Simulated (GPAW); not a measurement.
## Core-hole calculation of the Na K edge in NaYS2 (R-3m)

Aim: the dependence of the Na K near-edge features of NaYS2 (R-3m) on volume.

Main program and level: GPAW 26.7.0; X-ray absorption from dipole matrix elements to empty bands, plane-wave PAW LDA.

## (1) The starting structure

It takes space group R-3m (No. 166, trigonal). The conventional cell has a = 3.960 Å, b = 3.960 Å, c = 19.867 Å, α = 90.00°, β = 90.00°, γ = 120.00°. Nearest to Y lie 6 S at 2.74 Å. S has 3 Y at 2.74 Å and 3 Na at 2.91 Å nearest. Na has 6 S at 2.91 Å nearest. Farther neighbours and most contacts between anions are not listed.

Structure file:

```xyz
4
Lattice="1.9802 1.1433 6.6223 -1.9802 1.1433 6.6223 0.0000 -2.2865 6.6223" Properties=species:S:1:pos:R:3 pbc="T T T"
Y     0.0000    0.0000    9.9335
S     0.0000    0.0000   15.0473
S     0.0000    0.0000    4.8197
Na    0.0000    0.0000    0.0000
```

## (2) The field without a hole

A plain self-consistent run shows whether there is a gap, which decides the set-up of the core-hole run.

Contents of scf.py:

```python
import numpy as np
from ase import Atoms
from ase.parallel import parprint, paropen
from gpaw import GPAW, PW, FermiDirac, Mixer, MixerDif, setup_paths
from gpaw.test import gen
setup_paths.insert(0, '.')
gen('Na', name='nch1s', xcname='LDA', corehole=(1, 0, 0), write_xml=True)
from gpaw.mpi import world
world.barrier()

atoms = Atoms('YS2Na',
    cell=[[1.9802, 1.143269, 6.62233333],
     [-1.9802, 1.143269, 6.62233333],
     [0, -2.28653801, 6.62233333]],
    scaled_positions=[[0.5, 0.5, 0.5],
     [0.7574, 0.7574, 0.7574],
     [0.2426, 0.2426, 0.2426],
     [0, 0, 0]],
    pbc=True)
atoms.calc = calc = GPAW(legacy_gpaw=True, mode=PW(500), xc='LDA', setups={3: 'nch1s'},
    kpts={'size': (7, 7, 7), 'gamma': True}, occupations=FermiDirac(0.05),
    charge=0, mixer=Mixer(0.1, 5, 50), maxiter=150,
    convergence={'density': 0.0001}, txt='scf.txt')
energy = atoms.get_potential_energy() + calc.get_reference_energy()
ef = calc.get_fermi_level()
out = dict(energy=energy, fermi=ef, forces=atoms.get_forces().tolist())
parprint(f'all-electron energy {energy:.4f} eV, Fermi level {ef:.4f} eV')
ev = np.array([[calc.get_eigenvalues(k, s) for k in range(len(calc.get_ibz_k_points()))] for s in range(calc.get_number_of_spins())])
out['homo'], out['lumo'], out['counts'] = ev[ev < ef].max(), ev[ev > ef].min(), sorted(set((ev < ef).sum((0, 2)).tolist()))
out['filled'] = (ev[:, 0] < ef).sum(1).tolist()
import json
with paropen('out.json', 'w') as f:
    json.dump(out, f)
```

On the command line:

```sh
OMP_NUM_THREADS=1 mpirun -n 2 gpaw python scf.py
```

Numbers of over 12 decimals in the logs are rounded to 6 here.

Output:

```text
Input parameters:
  convergence: {density: 0.0001}
  kpts: {gamma: True,
         size: (7, 7, 7)}
  maxiter: 150
  mixer: {backend: pulay,
          beta: 0.1,
          method: separate,
          nmaxold: 5,
          weight: 50}
  mode: {ecut: 500.0,
         name: pw}
  occupations: {fixmagmom: False,
                name: fermi-dirac,
                width: 0.05}
  setups: {3: nch1s}

Initialize ...

[... PAW data sets ...]

Reference energy: -118035.762854  # eV

Spin-paired calculation

[... convergence settings ...]
Symmetries present (total): 4
  [... symmetry matrices ...]

343 k-points: 7 x 7 x 7 Monkhorst-Pack grid
100 k-points in the irreducible part of the Brillouin zone
       k-points in crystal coordinates                weights
   0:     0.00000000    0.00000000    0.00000000          1/343
   1:     0.00000000    0.00000000    0.14285714          2/343
   2:     0.00000000    0.00000000    0.28571429          2/343
   3:     0.00000000    0.00000000    0.42857143          2/343
   4:     0.14285714   -0.14285714    0.00000000          2/343
   5:     0.14285714   -0.14285714    0.14285714          4/343
   6:     0.14285714   -0.14285714    0.28571429          4/343
   7:     0.14285714   -0.14285714    0.42857143          4/343
   8:     0.14285714    0.00000000   -0.42857143          4/343
   9:     0.14285714    0.00000000   -0.28571429          4/343
          ...
  99:     0.42857143    0.42857143    0.42857143          2/343

Wave functions: Plane wave expansion
  Cutoff energy: 500.000 eV
  Number of coefficients (min, max): 2270, 2298
  Pulay-stress correction: 0.000000 eV/Ang^3 (de/decut=0.000000)
  Using FFTW library
  Wavefunction extrapolation:
    Improved wavefunction reuse through dual PAW basis

Occupation numbers: Fermi-Dirac:
  width: 0.0500  # eV

Eigensolver
   Davidson(niter=2)

Densities:
  Coarse grid: 40*40*40 grid
  Fine grid: 80*80*80 grid
  Total Charge: 0.000000

Density mixing:
  Method: separate
  Backend: pulay
  Linear mixing parameter: 0.1
  old densities: 5
  Width of damping distribution: 1.1
  Damping of long wavelength oscillations: 50

[... Hamiltonian set-up ...]
Number of atoms: 4
Number of atomic orbitals: 28
Number of bands in calculation: 22
Number of valence electrons: 30
Bands to converge: occupied

... initialized

Initializing position-dependent things.

Density initialized from atomic densities
Creating initial wave functions:
  22 bands from LCAO basis set

       S

       Y

       S

       Na

Atomic positions and initial magnetic moments

Positions:
   0 Y      0.000000   -0.000000    9.933500    ( 0.0000,  0.0000,  0.0000)
   1 S      0.000000   -0.000000   15.047266    ( 0.0000,  0.0000,  0.0000)
   2 S     -0.000000   -0.000000    4.819734    ( 0.0000,  0.0000,  0.0000)
   3 Na     0.000000    0.000000    0.000000    ( 0.0000,  0.0000,  0.0000)

Unit cell:
           periodic     x           y           z      points  spacing
  1. axis:    yes    1.980200    1.143269    6.622333    40     0.0845
  2. axis:    yes   -1.980200    1.143269    6.622333    40     0.0845
  3. axis:    yes    0.000000   -2.286538    6.622333    40     0.0845

  Lengths:   7.005966   7.005966   7.005966
  Angles:   32.836241  32.836241  32.836241

Effective grid spacing dv^(1/3) = 0.1120

iter:   1   -24.418479
iter:   2   -24.127223   -1.73  -1.12
iter:   3   -23.726015   -1.57  -1.20
iter:   4   -23.717612   -2.64  -1.50
iter:   5   -23.726610c  -2.25  -1.58
iter:   6   -23.715425c  -3.05  -2.14
iter:   7   -23.712983c  -4.00  -2.44
iter:   8   -23.712195c  -4.39  -2.70
iter:   9   -23.712156c  -4.56  -3.04
iter:  10   -23.712009c  -4.97  -3.08
iter:  11   -23.712010c  -6.07  -3.75
iter:  12   -23.712009c  -6.86  -3.84
iter:  13   -23.712008c  -7.22  -4.07c
iter:  14   -23.712008c  -8.16c -4.29c

Converged after 14 iterations.

Dipole moment: (0.000000, -0.000000, -0.000000) |e|*Ang

Energy contributions relative to reference atoms: (reference = -118035.762854)

Kinetic:        +17.027886
Potential:      -18.724133
External:        +0.000000
XC:             -21.860410
Entropy (-ST):   -0.000000
Local:           -0.155351
SIC:             +0.000000
--------------------------
Free energy:    -23.712008
Extrapolated:   -23.712008

Showing only first 2 kpts
 Kpt  Band  Eigenvalues  Occupancy
  0    13      3.46782    2.00000
  0    14      3.46782    2.00000
  0    15      6.82455    0.00000
  0    16      6.82455    0.00000

  1    13      3.23066    2.00000
  1    14      3.35129    2.00000
  1    15      6.67439    0.00000
  1    16      7.22878    0.00000

Fermi level: 4.47664

Gap: 2.158 eV
Transition (v -> c):
  (s=0, k=0, n=14, [0.00, 0.00, 0.00]) -> (s=0, k=95, n=15, [0.43, 0.43, -0.14])
Direct/indirect transitions are different
Direct gap: 2.968 eV
Transition at: (s=0, k=95, n=14, [0.43, 0.43, -0.14])

Forces in eV/Ang:
  0 Y     0.00000    0.00000    0.00000
  1 S     0.00000   -0.00000    0.20339
  2 S     0.00000    0.00000   -0.20339
  3 Na    0.00000    0.00000    0.00000
Scalar-relativistic atomic LDA calculation for Na (Sodium, Z=11)
Core hole in 1s state (1s occupation: 2.0)
450 radial gridpoints.
|------------------------------------------------|
|------------------------------------------------|
[... the atom generator's iteration count ...]

Energy contributions:
-------------------------
Kinetic:     +161.500230
XC:           -13.538620
Potential:   -309.611169
-------------------------
Total:       -161.649559

state      eigenvalue         ekin         rmax
-----------------------------------------------
1s^2.0 :   -37.779015    55.931653        0.093
2s^2.0 :    -2.070044     6.803056        0.609
2p^6.0 :    -1.059325     5.944816        0.540
3s^1.0 :    -0.103607     0.361914        3.239
3p^0.0 :    -0.028429     0.162927        4.946
-----------------------------------------------
(units: Bohr and Hartree)

Generating PAW setup
Kinetic energy of the core from tauc = 125.663498
Cutoffs:
rc(s)=2.270
rc(p)=2.300
rc(d)=2.340
rc(vbar)=2.330
rc(comp)=2.230
rc(nct)=2.340

Kinetic energy of the core states: 125.469417
Charge: 0.0
Core electrons: 4.0
Valence electrons: 7.0
Pseudo-core charge: 0.145027
Shape function alpha=2.011
Pseudo-electron charge 1.893155
state    eigenvalue         norm
--------------------------------
3s(1) :    -0.103607     0.998378
*s    :     0.896393
2p(6) :    -1.059325     0.124958
3p(0) :    -0.028429     0.994890
*d    :     0.000000
--------------------------------

Diagonalizing with gridspacing h=0.050

state   all-electron     PAW
-------------------------------
3s:      -0.103607    -0.103618
2p:      -1.059325    -1.059594
*d:                    0.024976
*f:                    0.060628
-------------------------------
all-electron energy -118059.4749 eV, Fermi level 4.4766 eV
```

Elapsed: 1.8 min, on 2 MPI ranks of Arm Neoverse V2, shared host; peak memory 0.32 GiB; 3.6 min of CPU time.

The mesh shows a gap of 2.16 eV, so the hole is first treated in a charged cell, without the excited electron.

## (3) Reference energy of the supercell

The photon energy needs a difference of total energies, so the cell and mesh of the coming hole run are first run without a hole.

scf.py: that of step 2 with these lines changed.

```diff
@@ -10,13 +10,21 @@
 
-atoms = Atoms('YS2Na',
-    cell=[[1.9802, 1.143269, 6.62233333],
-     [-1.9802, 1.143269, 6.62233333],
-     [0, -2.28653801, 6.62233333]],
-    scaled_positions=[[0.5, 0.5, 0.5],
-     [0.7574, 0.7574, 0.7574],
-     [0.2426, 0.2426, 0.2426],
-     [0, 0, 0]],
+atoms = Atoms('Y3S6Na3',
+    cell=[[0, 6.85961402, 0],
+     [5.9406, 3.42980701, 0],
+     [-1.9802, -1.143269, -6.62233333]],
+    scaled_positions=[[0, 0.5, 0.5],
+     [0.33333333, 0.83333333, 0.5],
+     [0.66666667, 0.16666667, 0.5],
+     [0, 0.2426, 0.7278],
+     [0.33333333, 0.57593333, 0.7278],
+     [0.66666667, 0.90926667, 0.7278],
+     [0, 0.7574, 0.2722],
+     [0.33333333, 0.09073333, 0.2722],
+     [0.66666667, 0.42406667, 0.2722],
+     [0, 0, 0],
+     [0.33333333, 0.33333333, 0],
+     [0.66666667, 0.66666667, 0]],
     pbc=True)
-atoms.calc = calc = GPAW(legacy_gpaw=True, mode=PW(500), xc='LDA', setups={3: 'nch1s'},
-    kpts={'size': (7, 7, 7), 'gamma': True}, occupations=FermiDirac(0.05),
+atoms.calc = calc = GPAW(legacy_gpaw=True, mode=PW(500), xc='LDA', setups={9: 'nch1s'},
+    kpts={'size': (2, 2, 2), 'gamma': True}, occupations=FermiDirac(0.02),
     charge=0, mixer=Mixer(0.1, 5, 50), maxiter=150,
```

Output:

```text
Input parameters:
  convergence: {density: 0.0001}
  kpts: {gamma: True,
         size: (2, 2, 2)}
  maxiter: 150
  mixer: {backend: pulay,
          beta: 0.1,
          method: separate,
          nmaxold: 5,
          weight: 50}
  mode: {ecut: 500.0,
         name: pw}
  occupations: {fixmagmom: False,
                name: fermi-dirac,
                width: 0.02}
  setups: {9: nch1s}

Initialize ...

[...]
3s(1) :    -0.103607     0.998378
*s    :     0.896393
2p(6) :    -1.059325     0.124958
3p(0) :    -0.028429     0.994890
*d    :     0.000000
--------------------------------

Diagonalizing with gridspacing h=0.050

state   all-electron     PAW
-------------------------------
3s:      -0.103607    -0.103618
2p:      -1.059325    -1.059594
*d:                    0.024976
*f:                    0.060628
-------------------------------
all-electron energy -354178.3733 eV, Fermi level 4.1521 eV
[key lines of the parts left out:]
Converged after 15 iterations.
Dipole moment: (-0.000000, 0.000000, -0.000000) |e|*Ang
Free energy:    -71.084771
Fermi level: 4.15209
```

The job ended after 37 s (2 MPI ranks; peak memory 0.33 GiB).

Reference energy: -354178.373 eV with the cores included.

(Part 1 of 3 ends here.)

[Banner, clock and machine lines of the logs are left out without a mark of their own.]

[Logs are printed without paths, hosts, clocks, repeated set-up lines and the standing remarks that a program may print on its own settings, such as how far it seeks lower states.]

[Hosts, paths, dates, database ids (printed as entryN), source tags and the programs' standing remarks are cut or masked in the printed files.]

[Lists of maxima count a maximum above −3 eV only where it reaches 4 % of the highest in the window and stands out from its surroundings by 2 % of it (1.5 % where it reaches 55 %); shoulders and weaker maxima are passed over, and of the rest the first, up to two pre-edge ones and the few strongest are named.]
